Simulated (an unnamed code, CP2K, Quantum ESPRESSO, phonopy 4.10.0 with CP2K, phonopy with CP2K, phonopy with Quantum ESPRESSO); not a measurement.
# ZnS (F-43m): what a setting does to phonons from forces, part 2 of 2

Wanted: convergence of finite-displacement phonons of ZnS (F-43m).

Quantum ESPRESSO 7.5; DFT PBE, scalar-relativistic, plane waves, JTH PAW pseudopotentials (first level; the others are named where they enter).

So far, highest optical zone-centre mode (no LO-TO term) (cm⁻¹): step 5 (force constants by phonopy, Quantum ESPRESSO PBE (own cell)) 259; step 7 (force constants by phonopy, cutoff 900 Ry, PBE, phonopy 4.10.0 with CP2K) 267; step 16 (force constants by phonopy, cutoff 400 Ry, PBE, phonopy 4.10.0 with CP2K) 250.

The database entry behind the starting cell differs from later determinations by our own check (about 0.1 % short), so it need not match the best structure at ambient conditions.

### 18. Displaced cells, cutoff 600 Ry

The input, forces.py:

```python
import os
import numpy as np
from ase.io import read, write
from ase.units import Rydberg
from ase.calculators.cp2k import CP2K
from glob import glob

INP = '''&FORCE_EVAL
 &DFT
  &XC
   &XC_FUNCTIONAL PBE
   &END
  &END
  &MGRID
   REL_CUTOFF 60
  &END
  &QS
   EPS_DEFAULT 1E-12
  &END
  &KPOINTS
   SCHEME MONKHORST-PACK 8 8 8
   GAMMA_CENTERED T
  &END
  &SCF
   EPS_SCF 2E-8
   SCF_GUESS ATOMIC
   ADDED_MOS 8
   &DIAGONALIZATION
   &END
   &MIXING
    METHOD BROYDEN_MIXING
    ALPHA 0.2
    NBUFFER 10
   &END
   &SMEAR
    METHOD FERMI_DIRAC
    ELECTRONIC_TEMPERATURE 300
   &END
  &END
 &END
&END'''

def calculator(label):
    return CP2K(command='mpirun -n 4 cp2k.psmp -s', label=label, xc=None, basis_set='DZVP-MOLOPT-SR-GTH', basis_set_file='BASIS_MOLOPT',
                potential_file='GTH_POTENTIALS', pseudo_potential='GTH-PBE', cutoff=600 * Rydberg, max_scf=200,
                stress_tensor=False, print_level='MEDIUM', inp=INP)

forces = []
for name in sorted(glob('POSCAR-*')):
    atoms = read(name, format='vasp')
    atoms.calc = calculator(name.replace('POSCAR', 'disp'))
    forces.append(atoms.get_forces())
    print(name, 'energy', round(atoms.get_potential_energy(), 6), 'eV  largest force', round(float(abs(forces[-1]).max()), 5), 'eV/A', flush=True)
    atoms.calc.close()
np.save('forces.npy', np.array(forces))
```

The input, POSCAR:

```
Zn S 
 1.0000000000000000
    -2.7215423999999993    0.0000000000000000    2.7215423999999997
     0.0000000000000000    2.7215423999999957    2.7215423999999993
    -2.7215423999999993    2.7215423999999957    0.0000000000000000
 Zn  S  
   1   1
Direct
  0.2500000000000001  0.2500000000000000  0.2500000000000000
  0.0000000000000000  0.0000000000000000  0.0000000000000000
```

The input, displace.py:

```python
import phonopy
from phonopy.interface.calculator import read_crystal_structure, write_supercells_with_displacements

cell, info = read_crystal_structure('POSCAR', interface_mode='vasp')
ph = phonopy.Phonopy(cell, supercell_matrix=[1, 1, 1], primitive_matrix='P')
ph.generate_displacements(distance=0.02)
write_supercells_with_displacements('vasp', ph.supercell, ph.supercells_with_displacements)
ph.save('phonopy_disp.yaml')
print(len(ph.supercells_with_displacements), 'displaced supercells of', len(ph.supercell), 'atoms')
```

On the command line:

```bash
> python displace.py
> python forces.py
```

The largest force components lie between 0.080 and 0.087 eV/Å.

### 19. From forces to phonons, cutoff 600 Ry

The input, phonons.py:

```python
import numpy as np
import phonopy

ph = phonopy.load('phonopy_disp.yaml', produce_fc=False, is_nac=False)
f = np.load('forces.npy')
ph.forces = f - f.mean(axis=1, keepdims=True)
ph.produce_force_constants()
ph.symmetrize_force_constants()
ph.run_qpoints([[0, 0, 0]])
print('THz', np.round(ph.qpoints.frequencies[0], 3))
ph.set_irreps([0, 0, 0], degeneracy_tolerance=0.05)
ph.show_irreps()
```

On the command line:

```bash
> python phonons.py
```

The highest optical mode goes from 259 cm⁻¹ in the first run to 270 cm⁻¹ in the same cell.

### 20. Side by side: Quantum ESPRESSO PBE JTH PAW 50 (own cell) and CP2K PBE DZVP-MOLOPT-SR-GTH 600

Worked out from the results:

```
root-mean-square difference : 10.58 cm⁻¹
largest difference          : 10.58 cm⁻¹
```

Optical modes, paired by symmetry label. Frequencies side by side, by row:

```
q (reciprocal lattice)  mode  Quantum ESPRESSO PBE JTH PAW 50 (own cell) (cm⁻¹)  CP2K PBE DZVP-MOLOPT-SR-GTH 600 (cm⁻¹)
                 0 0 0     4                                              259.5                                   270.1
                 0 0 0     5                                              259.5                                   270.1
                 0 0 0     6                                              259.5                                   270.1
```

The largest difference on the solved modes is 10.6 cm⁻¹, 4.1 % of the first level's highest frequency, on a mode that goes from 259 to 270 cm⁻¹.

### 21. All levels side by side

Results are set side by side.

Optical modes at the zone centre, no LO-TO term. Levels:

```
                                     level  volume (Å³/atom)  highest (cm⁻¹)  median (cm⁻¹)  lowest optical (cm⁻¹)  imaginary modes
Quantum ESPRESSO PBE JTH PAW 50 (own cell)             20.16           259.5          259.5                  259.5                0
           CP2K PBE DZVP-MOLOPT-SR-GTH 900             20.16           266.8          266.8                  266.8                0
           CP2K PBE DZVP-MOLOPT-SR-GTH 150             20.16           -1096          -1096                  -1096                3
           CP2K PBE DZVP-MOLOPT-SR-GTH 250             20.16          -111.8         -111.8                 -111.8                3
           CP2K PBE DZVP-MOLOPT-SR-GTH 400             20.16           250.4          250.4                  250.4                0
           CP2K PBE DZVP-MOLOPT-SR-GTH 600             20.16           270.1          270.1                  270.1                0
```

The highest mode spans -1096.5 to 270.1 cm⁻¹ over the rows.

### 22. Results

```json
{
 "space group after relaxation": "F-43m",
 "highest and lowest optical mode, Quantum ESPRESSO PBE JTH PAW 50 (own cell)": "260 and 260 cm⁻¹",
 "highest and lowest optical mode, CP2K PBE DZVP-MOLOPT-SR-GTH 900": "267 and 267 cm⁻¹",
 "highest and lowest optical mode, CP2K PBE DZVP-MOLOPT-SR-GTH 150": "-1096 and -1096 cm⁻¹",
 "highest and lowest optical mode, CP2K PBE DZVP-MOLOPT-SR-GTH 250": "-112 and -112 cm⁻¹",
 "highest and lowest optical mode, CP2K PBE DZVP-MOLOPT-SR-GTH 400": "250 and 250 cm⁻¹",
 "highest and lowest optical mode, CP2K PBE DZVP-MOLOPT-SR-GTH 600": "270 and 270 cm⁻¹",
 "highest optical zone-centre mode (no LO-TO term) (first level)": "259.5 cm⁻¹"
}
```

No other member holds the modes within 3 cm⁻¹ of CP2K PBE DZVP-MOLOPT-SR-GTH 900; the nearest moves one by 3.3 cm⁻¹, so the series doesn't show convergence. Against the plane-wave reference CP2K PBE DZVP-MOLOPT-SR-GTH 900 misses by 2.8 % of its highest frequency (root mean square), an offset that the series doesn't resolve (program, basis, potentials). With Quantum ESPRESSO PBE the optical modes of ZnS at the zone centre lie at 259 cm⁻¹, so it is stable at Γ. Without the LO-TO term the highest polar mode is the transverse one. Only CP2K PBE DZVP-MOLOPT-SR-GTH 150 and CP2K PBE DZVP-MOLOPT-SR-GTH 250 have imaginary modes at the zone centre. All members share one cell. These are harmonic frequencies at zero temperature: anharmonic shifts and linewidths and thermal expansion are left out.

[Host names and launcher messages were left out of these logs when they were recorded.]

[Logs are printed without paths, hosts, clocks, repeated set-up lines and the standing remarks that a program may print on its own settings, such as how far it seeks lower states.]

[Hosts, paths, dates, database ids (printed as entryN), source tags and the programs' standing remarks are cut or masked in the printed files.]
